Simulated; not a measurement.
# TiPt (Pm-3m): following an unstable mode

Wanted: the energy along a soft mode of TiPt (Pm-3m) and the structure at the end.

Program: an electronic-structure code. Level of theory: DFT PBEsol, scalar-relativistic, plane waves, PAW; PAW set soft_1. Results are calculated unless marked as measured.

## (1) Set-up

Symmetry: Pm-3m, No. 221, cubic system. Conventional cell: a = 3.140 Å, b = 3.140 Å, c = 3.140 Å, α = 90.00°, β = 90.00°, γ = 90.00°. Ti has 8 Pt at 2.72 Å nearest. Pt has 8 Ti at 2.72 Å nearest. Farther neighbours are not listed.

## (2) Phonons on a q mesh

The cell comes from relaxations at this level that are not shown. Stability and thermal properties need the whole zone. Linear response on a 4×4×4 q mesh gives force constants as far as a supercell of that size would.

input.yaml reads:

```yaml
crystal:
  lattice:
    - [3.1398317154, 0.0, 0.0]
    - [0.0, 3.1398317154, 0.0]
    - [0.0, 0.0, 3.1398317154]
  atoms:
    - { symbol: Ti, position: [0.5, 0.5, 0.5] }
    - { symbol: Pt, position: [0.0, 0.0, 0.0] }
kpoints:
  mp_grid: { grid: [16, 16, 16] }
hamiltonian:
  xc: pbesol
  pseudopotentials: { kind: paw, paw: { folder: soft_1 }, xc_functional: pbe }
scf:
  occupations: { method: methfessel_paxton, width: 0.2 }
output:
  eigenvalues: true
phonons:
  method: dfpt
  qmesh: [4, 4, 4]
  temperatures: { t_max: 1000, t_step: 50 }
  qpath:
    path:
      - [[0.0, 0.0, 0.0], [0.0, 0.5, 0.0], [0.5, 0.5, 0.0], [0.0, 0.0, 0.0], [0.5, 0.5, 0.5], [0.0, 0.5, 0.0]]
      - [[0.5, 0.5, 0.5], [0.5, 0.5, 0.0]]
    npoints: 10
```

The run is started by

```
$ dft run input.yaml --threads 4 --pin off --max-ram 10240MiB --backend cpu --events-out ev --progress --plain --runs-dir out
```

Numbers of over 12 decimals in the logs are rounded to 6 here.

Log:

```text
Engine: dft, aarch64-unknown-linux-gnu
Pseudopotentials: kind: paw
Pseudopotential: Ti, paw, valence charge 12, recommended cutoff 420 eV (normal), soft_1/Ti.paw
Pseudopotential: Pt, paw, valence charge 18, recommended cutoff 420 eV (normal), soft_1/Pt.paw
Functional definition: PBEsol
  exchange = pbesol_x
  correlation = pbesol_c
Crystal: 2 atoms, lattice volume = 30.954 Å³
Basis set: ecut = 420 eV, 619 PW (Γ), exchange–correlation on 48×48×48 points (8 copies of the dense FFT grid, shifted against one another)
Bands: 19, of which v1, the nominal top of the filled ones, is band 15 counted from 1 (14 counted from 0)
Symmetry: 48 space group operations
k-points: 165 of 4096
Non-local potential: Ti, projectors of the file, l = 0: 3, l = 1: 2, l = 2: 3, l = 3: 1
Non-local potential: Pt, projectors of the file, l = 0: 3, l = 1: 2, l = 2: 2, l = 3: 1
PAW form: soft (Blöchl's): semilocal exchange-correlation on the pseudo side does not see the compensation charge
PAW frozen core: Ti, regenerated for the run's functional, and the local potential with it (the file was generated under x = pbe(κ = 0.804, μ = 0.219515), c = pbe(β = 0.066725))
PAW frozen core: Pt, regenerated for the run's functional, and the local potential with it (the file was generated under x = pbe(κ = 0.804, μ = 0.219515), c = pbe(β = 0.066725))
PAW one-centre angular grid: Ti, 590 points (default); XC on 64 Gauss nodes
PAW one-centre angular grid: Pt, 590 points (default); XC on 64 Gauss nodes
Initial density: superposition of atomic densities (chi_scale 0.1, normalization cell, long waves kept (reshape's long-wave potential 0.00 eV rms))
Initial wavefunctions: pseudopotential atomic-orbital guess
Functional: x = pbesol(κ = 0.804, μ = 0.123457), c = pbesol(β = 0.046)
SCF iter   1: F=—  HF=-14866.650300 eV  |F-HF|=—  |Δ(HF+E_count)|=         —  Δρ=3.51e-1  dr2=6.68e1  ethr=3.10e-3  ⟨swp⟩=4.5  Hψ=25430  notcnv=0
automatic band count: the SCF goes on with 23 bands, as 19 were too few: they end inside the smearing window of the response
preconditioner: auto → none  [metal: Δε(μ)=0.003 eV  Ē_g=8.199 eV  σ=0.200 eV  W_gap=0.01  n_scr=6 (ndim 8)  ℏωp=25.0 eV  f_vac=0.000  D(μ)=3.45/eV (n_scr^D=56)  sad-step TF]
SCF iter   2: F=—  HF=-14863.866012 eV  |F-HF|=—  |Δ(HF+E_count)|=    2.78e0  S|Δr|=    0.00e0  Δρ=2.72e-1  dr2=4.10e1  ethr=3.10e-3  ⟨swp⟩=2.3  Hψ=7362  notcnv=0  defer=214
SCF iter   3: F=—  HF=-14860.885775 eV  |F-HF|=—  |Δ(HF+E_count)|=    2.98e0  S|Δr|=    0.00e0  Δρ=3.55e-2  dr2=1.83e-1  ethr=3.10e-3  ⟨swp⟩=2.7  Hψ=6474  notcnv=0  defer=211
SCF iter   4: F=—  HF=-14860.860418 eV  |F-HF|=—  |Δ(HF+E_count)|=   2.54e-2  S|Δr|=    0.00e0  Δρ=8.41e-3  dr2=3.04e-2  ethr=6.10e-4  ⟨swp⟩=2.0  Hψ=5717  notcnv=0  defer=196
SCF iter   5: F=—  HF=-14860.857008 eV  |F-HF|=—  |Δ(HF+E_count)|=   3.41e-3  S|Δr|=    0.00e0  Δρ=3.53e-3  dr2=5.72e-3  ethr=1.01e-4  ⟨swp⟩=1.2  Hψ=3601  notcnv=0  defer=196
SCF iter   6: F=—  HF=-14860.856373 eV  |F-HF|=—  |Δ(HF+E_count)|=   6.34e-4  S|Δr|=    0.00e0  Δρ=1.21e-3  dr2=7.42e-4  ethr=1.91e-5  ⟨swp⟩=1.0  Hψ=3563  notcnv=0  defer=196
SCF iter   7: F=—  HF=-14860.856283 eV  |F-HF|=—  |Δ(HF+E_count)|=   9.06e-5  S|Δr|=    0.00e0  Δρ=2.42e-4  dr2=2.70e-5  ethr=2.47e-6  ⟨swp⟩=1.3  Hψ=3614  notcnv=0  defer=196
SCF iter   8: F=—  HF=-14860.856282 eV  |F-HF|=—  |Δ(HF+E_count)|=   5.75e-7  S|Δr|=    0.00e0  Δρ=3.81e-5  dr2=7.88e-7  ethr=8.99e-8  ⟨swp⟩=1.3  Hψ=3719  notcnv=0  defer=196
SCF iter   9: F=—  HF=-14860.856283 eV  |F-HF|=—  |Δ(HF+E_count)|=   5.06e-7  S|Δr|=    0.00e0  Δρ=2.06e-6  dr2=1.91e-9  ethr=2.63e-9  ⟨swp⟩=1.6  Hψ=3776  notcnv=0  defer=196
SCF iter  10: F=—  HF=-14860.856283 eV  |F-HF|=—  |Δ(HF+E_count)|=  8.29e-10  S|Δr|=    0.00e0  Δρ=4.47e-7  dr2=8.86e-11  ethr=6.38e-12  ⟨swp⟩=2.0  Hψ=4855  notcnv=0  defer=196
SCF iter  11: F=-14860.856283 eV  HF=-14860.856283 eV  |F-HF|=5.46e-12  |Δ(HF+E_count)|=  1.46e-11  S|Δr|=    0.00e0  Δρ=5.88e-8  dr2=1.48e-12  ethr=1.00e-12  ⟨swp⟩=10.0  Hψ=16658  notcnv=0
SCF 1 converged in 11 iterations: F = -14860.856283 eV  dr2 = 1.48e-12
  greatest PAW one-centre occupation: 1.000 electrons in one spin orbital (limit 2), on the Pt atom at site 1 (counted from 0), in its partial waves of l = 0
Initial density: read from a saved state, or passed on in memory by an earlier SCF of this step, an earlier step, the calling program or the single point that the run made first
iter 1 solved again at ethr=6.15e-9 eV; its pass at ethr=3.10e-3 eV (dr2=1.84e-6 eV) is discarded
SCF iter   1: F=—  HF=-14860.856283 eV  |F-HF|=—  |Δ(HF+E_count)|=         —  Δρ=4.56e-7  dr2=1.06e-10  ethr=6.15e-9  ⟨swp⟩=3.6  Hψ=22606  notcnv=0
preconditioner: auto → none  [metal: Δε(μ)=0.015 eV  Ē_g=5.116 eV  σ=0.200 eV  W_gap=0.06  n_scr=6 (ndim 8)  ℏωp=25.0 eV  f_vac=0.000  D(μ)=2.86/eV (n_scr^D=32)]
SCF iter   2: F=—  HF=-14860.856283 eV  |F-HF|=—  |Δ(HF+E_count)|=   4.86e-8  S|Δr|=    0.00e0  Δρ=2.69e-7  dr2=3.58e-11  ethr=1.00e-12  ⟨swp⟩=2.3  Hψ=5727  notcnv=0
SCF iter   3: F=—  HF=-14860.856283 eV  |F-HF|=—  |Δ(HF+E_count)|=  1.09e-11  S|Δr|=    0.00e0  Δρ=1.42e-7  dr2=1.03e-11  ethr=1.00e-12  ⟨swp⟩=1.0  Hψ=3135  notcnv=0
SCF iter   4: F=-14860.856283 eV  HF=-14860.856283 eV  |F-HF|=7.28e-12  |Δ(HF+E_count)|=  3.64e-12  S|Δr|=    0.00e0  Δρ=1.01e-7  dr2=5.34e-12  ethr=1.00e-12  ⟨swp⟩=1.1  Hψ=3842  notcnv=0
SCF 2 converged in 4 iterations: F = -14860.856283 eV  dr2 = 5.34e-12
phonons: the bands overlap, so this run is a metal and interpolates without the dipole-dipole term. If the crystal is really an insulator or semiconductor, its LO-TO splitting is missing
NSCF: frozen V_eff on 165 k-points
WARN: eigensolver did not converge in 7 slots of this pass, the one above among them; of largest residual over every band (k=45): 1 band(s) unlocked (lowest unlocked band 22, counted from 0; max residual 1.44e-4 eV among the unlocked bands, 1.44e-4 eV over every band); of lowest unlocked band (k=1): band 22
NSCF: frozen V_eff on 405 k-points
DFPT response loops at q = (0, 0, 0) (fractional): preconditioner auto → Kerker (q_TF=auto, 2.714 Å⁻¹) (partly filled bands, converged f_vac=0.000); β = 1.00, the filter's whole step (`scf.mixing.beta` (0.50) is not read by the response loops under this deck's `scf.mixing.preconditioner`; to damp them name `kerker` or `kerker_dos`, under which they read `scf.mixing.beta`, and type it under 1.00, their step now; both keys bind the ground state too); Broyden in place of MSR1
NSCF: frozen V_eff on 2592 k-points
DFPT response loops at q = (0, 0, 0.25) (fractional): mixed as the last ones told, above
NSCF: frozen V_eff on 1458 k-points
DFPT response loops at q = (0, 0, -0.5) (fractional): mixed as the last ones told, above
NSCF: frozen V_eff on 4608 k-points
DFPT response loops at q = (0, 0.25, 0.25) (fractional): mixed as the last ones told, above
NSCF: frozen V_eff on 2592 k-points
DFPT response loops at q = (0, 0.25, -0.5) (fractional): mixed as the last ones told, above
NSCF: frozen V_eff on 1458 k-points
DFPT response loops at q = (0, -0.5, -0.5) (fractional): mixed as the last ones told, above
NSCF: frozen V_eff on 4352 k-points
DFPT response loops at q = (0.25, 0.25, 0.25) (fractional): mixed as the last ones told, above
NSCF: frozen V_eff on 4608 k-points
DFPT response loops at q = (0.25, 0.25, -0.5) (fractional): mixed as the last ones told, above
NSCF: frozen V_eff on 2592 k-points
DFPT response loops at q = (0.25, -0.5, -0.5) (fractional): mixed as the last ones told, above
NSCF: frozen V_eff on 810 k-points
DFPT response loops at q = (-0.5, -0.5, -0.5) (fractional): mixed as the last ones told, above
SCF converged after 11 iterations
Stability not checked: this state was not tested for a lower state beside it, because cold or Methfessel-Paxton smearing, or corrected tetrahedra, fill the levels in a way that the test cannot read (fill_not_monotonic; see scf.lower_state_search)
Free energy (F): -14860.856283 eV
Harris-Foulkes:  -14860.856283 eV  (|F-HF|=5.46e-12)
Internal energy: -14860.856786 eV  (E = F + TS)
E sigma→0 (E₀):  -14860.856408 eV
Entropy (-TS):   0.000503 eV (0.252 meV/atom)
Fermi energy:    19.307281 eV
--- Per-component energies (eV) ---
  E_band       = -307.282002
  E_kinetic    = 877.951078
  E_local      = -2373.251805  (includes V_loc(G=0)·N_el)
  E_nonlocal   = 268.044705
  E_hartree    = 915.798376
  E_xc         = -347.510174
  E_vxc        = -417.529479  (∫ρ·V_xc dr)
  E_paw        = -10363.065210  (= ΣΔE_a)
  E_vpaw       = -494.094161  (= ΣTr[D̂ρ^β])
  E_aug_tail   = 0.000952  (compensation charges beyond the density's cutoff)
  E_ewald      = -3839.251124
  E_core_change = 0.426416  (= ΣΔE_core)
  E_smearing   = 0.000503  (= −TS)
  E_closure    = 0.000000  (closes the sum)
  Σ components = -14860.856283   (vs F -14860.856283, Δ=0.00e0)
--- Band table (eV; the first three rows and the last of 165) ---
  k-point 0: bands = [... 11 lower, 16.1701, 16.1701, 16.1701, 19.9600, 19.9600, 21.6631, 21.6631, 21.6631, ... 4 higher]
  k-point 1: bands = [... 11 lower, 16.1529, 16.1529, 16.1893, 19.8997, 19.9804, 21.5261, 21.5261, 21.6301, ... 4 higher]
  k-point 2: bands = [... 11 lower, 16.1045, 16.1045, 16.2453, 19.7257, 20.0330, 21.1813, 21.1813, 21.5350, ... 4 higher]
  k-point 164: bands = [... 11 lower, 17.1977, 17.1977, 17.1977, 17.8454, 17.8454, 21.6340, 21.6340, 23.4081, ... 4 higher]
--- Phonons (Γ-DFPT): 2 representative perturbations + reference (Σ response iterations 6) ---
  ASR residual: 6.612e-5 → 0.000e0 eV/Å²; symmetrization residual: 7.091e-6 eV/Å²
  ASR residual per site (eV/Å²): 2.05e-6 6.61e-5
  Γ frequencies (cm⁻¹): 0.00 0.00 0.00 148.93 148.93 148.93
--- Phonons (arbitrary-q DFPT): 10 irreducible q on the 4×4×4 mesh ---
  q = [0.0000, 0.0000, 0.0000] (star 1, of the zone-centre solve; hermiticity 4.52e-6, symmetrization 3.39e-12): -0.00 -0.00 0.00 148.93 148.93 148.93
  q = [0.0000, 0.0000, 0.2500] (star 6, 4 solved perturbations in 4032 linear systems a pass and spin channel, the states on 1296 of 4096 k-point pairs; hermiticity 1.93e-6, symmetrization 2.04e-12): 33.97 33.97 46.07 165.97 165.97 186.71
  q = [0.0000, 0.0000, -0.5000] (star 3, 4 solved perturbations in 2268 linear systems a pass and spin channel, the states on 729 of 4096 k-point pairs; hermiticity 9.51e-14, symmetrization 1.89e-13): 40.58 40.58 42.71 179.72 179.72 244.62
  q = [0.0000, 0.2500, 0.2500] (star 12, 4 solved perturbations in 7056 linear systems a pass and spin channel, the states on 2304 of 4096 k-point pairs; hermiticity 1.96e-6, symmetrization 2.35e-13): -79.15 -65.61 -1.67 157.15 177.64 196.83
  q = [0.0000, 0.2500, -0.5000] (star 12, 6 solved perturbations on 1296 of 4096 k-point pairs; hermiticity 1.31e-6, symmetrization 4.32e-14): -84.57 -76.58 -35.73 173.55 202.85 244.56
  q = [0.0000, -0.5000, -0.5000] (star 3, 4 solved perturbations in 2268 linear systems a pass and spin channel, the states on 729 of 4096 k-point pairs; hermiticity 1.61e-6, symmetrization 2.48e-13): -108.83 -108.83 -76.16 160.05 232.98 232.98
  q = [0.2500, 0.2500, 0.2500] (star 8, 2 solved perturbations on 2176 of 4096 k-point pairs; hermiticity 1.43e-6, symmetrization 4.10e-13): -102.95 -58.72 -58.72 180.46 180.46 188.68
  q = [0.2500, 0.2500, -0.5000] (star 12, 4 solved perturbations in 7056 linear systems a pass and spin channel, the states on 2304 of 4096 k-point pairs; hermiticity 1.56e-6, symmetrization 1.00e-12): -95.97 -83.55 -54.08 174.89 192.73 236.60
  q = [0.2500, -0.5000, -0.5000] (star 6, 4 solved perturbations in 4032 linear systems a pass and spin channel, the states on 1296 of 4096 k-point pairs; hermiticity 1.80e-6, symmetrization 2.72e-13): -81.16 -81.16 -65.22 173.10 231.80 231.80
  q = [-0.5000, -0.5000, -0.5000] (star 1, 2 solved perturbations on 405 of 4096 k-point pairs; hermiticity 1.23e-13, symmetrization 2.81e-12): -45.40 -45.40 -45.40 221.45 221.45 221.45
  sum rule: each row above includes the acoustic sum rule's correction from the zone centre's row sums; it moved no ω² by more than (0.30 cm⁻¹)²
  mesh force constants: q→R imaginary residual 5.11e-18; ASR residual 6.612e-5 → 0.000e0 eV/Å²; symmetrization residual 3.553e-15 eV/Å²
  interpolated dispersion: 62 rows × 6 modes
  density of states and harmonic sums: on the 20×20×20 q-mesh, interpolated from the force constants of a 4×4×4 supercell (no non-analytic term)
  largest difference from the sums on the solved wave vectors: F 5.13e-3 eV, S 9.23e-6 and C_V 2.41e-6 eV/K
  zero-point energy: 0.036765 eV/cell   skipped modes (ω ≤ 0): 714, of them read as no rigid motion or as one in doubt: 711 (2.606e0 modes/cell left out, lowest -108.83 cm⁻¹)   left out of the sums: 4.34e-1 of the cell's modes: C_V's classical limit lies that fraction below 3 k_B per atom; for a crystal, a wire or a layer, F and S can be off by more, and a phonons.interpolated_qmesh denser along its periods is the remedy for the sampling
```

It took 9 min on 4 threads of Arm Neoverse V2, shared host; peak memory 3.7 GiB; 35 min of CPU time.

Reading the cycles: dr2 is the Hartree energy of the density residual (eV), the measure of convergence; HF is the Harris–Foulkes estimate of the energy, which meets the free energy F at convergence.

This step gave:

| Item | Value |
| --- | --- |
| volume per atom | 15.48 Å³ |
| gap on the k-mesh | 0 eV |
| sum-rule residual before enforcement | 6.61e-5 eV/Å² |
| lowest frequency on the path | -108.8 cm⁻¹ |
| point group | m-3m |
| highest frequency on the path or at a solved wavevector | 246.2 cm⁻¹ |
| highest optical mode at the zone centre (no LO-TO term) | 148.9 cm⁻¹ |
| lowest optical zone-centre mode | 148.9 cm⁻¹ |
| lowest mode on the q mesh (acoustic modes at Γ apart) | -108.8 cm⁻¹ |

Frequencies (cm⁻¹) solved at each irreducible wavevector; negative means imaginary. Frequencies by wavevector, by row:

| q in reciprocal lattice units | star | mode 1 | mode 2 | mode 3 | mode 4 | mode 5 | mode 6 |
| --- | --- | --- | --- | --- | --- | --- | --- |
| 0 0 0 | 1 | 0 | 0 | 0 | 148.9 | 148.9 | 148.9 |
| 0 0 0.25 | 6 | 34 | 34 | 46.1 | 166 | 166 | 186.7 |
| 0 0 -0.5 | 3 | 40.6 | 40.6 | 42.7 | 179.7 | 179.7 | 244.6 |
| 0 0.25 0.25 | 12 | -79.2 | -65.6 | -1.7 | 157.2 | 177.6 | 196.8 |
| 0 0.25 -0.5 | 12 | -84.6 | -76.6 | -35.7 | 173.6 | 202.8 | 244.6 |
| 0 -0.5 -0.5 | 3 | -108.8 | -108.8 | -76.2 | 160.1 | 233 | 233 |
| 0.25 0.25 0.25 | 8 | -103 | -58.7 | -58.7 | 180.5 | 180.5 | 188.7 |
| 0.25 0.25 -0.5 | 12 | -96 | -83.5 | -54.1 | 174.9 | 192.7 | 236.6 |
| 0.25 -0.5 -0.5 | 6 | -81.2 | -81.2 | -65.2 | 173.1 | 231.8 | 231.8 |
| -0.5 -0.5 -0.5 | 1 | -45.4 | -45.4 | -45.4 | 221.4 | 221.4 | 221.4 |

Interpolated from a 4×4×4 q mesh. The phonon branches at the labelled points (cm⁻¹):

| point | branch 1 | branch 2 | branch 3 | branch 4 | branch 5 | branch 6 |
| --- | --- | --- | --- | --- | --- | --- |
| Γ | 0 | 0 | 0 | 149 | 149 | 149 |
| halfway | 34 | 34 | 46 | 166 | 166 | 187 |
| X | 41 | 41 | 43 | 180 | 180 | 245 |
| halfway | -85 | -77 | -36 | 174 | 203 | 245 |
| M | -109 | -109 | -76 | 160 | 233 | 233 |
| halfway | -79 | -66 | -2 | 157 | 178 | 197 |
| Γ | 0 | 0 | 0 | 149 | 149 | 149 |
| halfway | -103 | -59 | -59 | 180 | 180 | 189 |
| R | -45 | -45 | -45 | 222 | 222 | 222 |
| halfway | -96 | -84 | -54 | 175 | 193 | 237 |
| X | 41 | 41 | 43 | 180 | 180 | 245 |
| jump to R | -45 | -45 | -45 | 222 | 222 | 222 |
| halfway | -81 | -81 | -65 | 173 | 232 | 232 |
| M | -109 | -109 | -76 | 160 | 233 | 233 |

The phonon branches as a text plot (rows in cm⁻¹):

```
    239 |      ***********                         *******   ****
    224 |     *      ** ***                 *******       ***
    209 |    *      *     ***              **    **
    194 |         **       ***          ****      ****     *
    180 |   * ******         **        **          *******  **
    165 |  ***      ********* **     ***                      ***
    150 |***                 ********
    135 |
    120 |
    106 |
     91 |
     76 |
     61 |
     47 |  *******             **  **                    *
     32 | *****  **           ** *                      *
     17 |**                     **                     *
      2 |                    *    *
    -13 |          *             * *
    -27 |                  ** *     ***               **
    -42 |         *             *    **      ****    * *  *
    -57 |         ****   **    *       *******  ***** *    **
    -72 |          *  ***    **             *     *  **     *****
    -87 |           *     ***          *   *       ***       *
   -101 |           *******             ***         *         ***
         Γ      X      M          Γ            R        X|R     M
```

Symmetry leaves 10 wavevectors to solve. The lowest mode among them, the acoustic zeros apart, lies at q = (0, -0.5, -0.5) and is imaginary, 108.8i cm⁻¹, so the energy falls along it.

## (3) The mode frozen in, largest atomic shift 0 Å

The mode followed lies at q = (0.25, 0.25, 0.25) with frequency 102.9i cm⁻¹, one of the unstable modes though not the softest. At small amplitude the distorted cell has space group no. 166 by a symmetry search on the positions. The undistorted cell that holds it gives the zero of energy on the same k mesh.

System of this step: TiPt. It takes space group Pm-3m (No. 221, cubic). The conventional cell has a = 3.140 Å, b = 3.140 Å, c = 3.140 Å, α = 90.00°, β = 90.00°, γ = 90.00°. Ti has 8 Pt at 2.72 Å nearest. Nearest to Pt lie 8 Ti at 2.72 Å. Farther neighbours are not listed.

input.yaml reads:

```yaml
crystal:
  lattice:
    - [-3.1398317154, 0.0, 3.1398317154]
    - [-3.1398317154, 3.1398317154, 0.0]
    - [-6.2796634308, -3.1398317154, -3.1398317154]
  atoms:
    - { symbol: Ti, position: [0.875, 0.875, 0.375] }
    - { symbol: Ti, position: [0.625, 0.625, 0.125] }
    - { symbol: Ti, position: [0.375, 0.375, 0.875] }
    - { symbol: Ti, position: [0.125, 0.125, 0.625] }
    - { symbol: Pt, position: [0.5, 0.5, 0.5] }
    - { symbol: Pt, position: [0.25, 0.25, 0.25] }
    - { symbol: Pt, position: [0.0, 0.0, 1.0] }
    - { symbol: Pt, position: [0.75, 0.75, 0.75] }
kpoints:
  mp_grid: { grid: [10, 10, 10] }
hamiltonian:
  xc: pbesol
  pseudopotentials: { kind: paw, paw: { folder: soft_1 }, xc_functional: pbe }
scf:
  occupations: { method: methfessel_paxton, width: 0.2 }
output:
  forces: true
  stress: true
  eigenvalues: true
```

Log:

```text
[...]
Crystal: 8 atoms, lattice volume = 123.817 Å³
Basis set: ecut = 420 eV, 2437 PW (Γ), exchange–correlation on 60×60×108 points (8 copies of the dense FFT grid, shifted against one another)
Bands: 72, of which v1, the nominal top of the filled ones, is band 60 counted from 1 (59 counted from 0)
Symmetry: 48 space group operations
[...]
k-points: 116 of 1000
[...]
k-point 0: bands = [... 56 lower, 17.8468, 17.8468, 19.8447, 19.8447, 19.8447, 19.8447, 19.9603, 19.9603, ... 8 higher]
  k-point 1: bands = [... 56 lower, 17.9445, 17.9445, 19.7329, 19.7329, 19.8826, 19.8826, 19.9509, 19.9509, ... 8 higher]
  k-point 2: bands = [... 56 lower, 18.1538, 18.1538, 19.5648, 19.5648, 19.8687, 19.8687, 19.9256, 19.9256, ... 8 higher]
  k-point 115: bands = [... 56 lower, 18.8490, 18.8490, 19.1853, 19.1853, 19.2190, 19.2190, 19.6405, 19.6405, ... 8 higher]
[key lines of the parts left out:]
SCF converged after 9 iterations
Free energy (F): -59443.430518 eV
Fermi energy:    19.308280 eV
P = ⅓ Tr σ = -0.0147 GPa (-0.147 kbar)
```

Wall time 20 s (4 threads); peak memory 1 GiB.

This step gave:

| Property | Result |
| --- | --- |
| pressure | -0.01469 GPa |
| energy from the undistorted cell | 0 meV/atom |

The run ends at a pressure of -0.01 GPa.

(Continued in part 2 of 3.)

[Logs are printed without paths, hosts, clocks, repeated set-up lines and the standing remarks that a program may print on its own settings, such as how far it seeks lower states.]

[Hosts, paths, dates, database ids (printed as entryN), source tags and the programs' standing remarks are cut or masked in the printed files.]
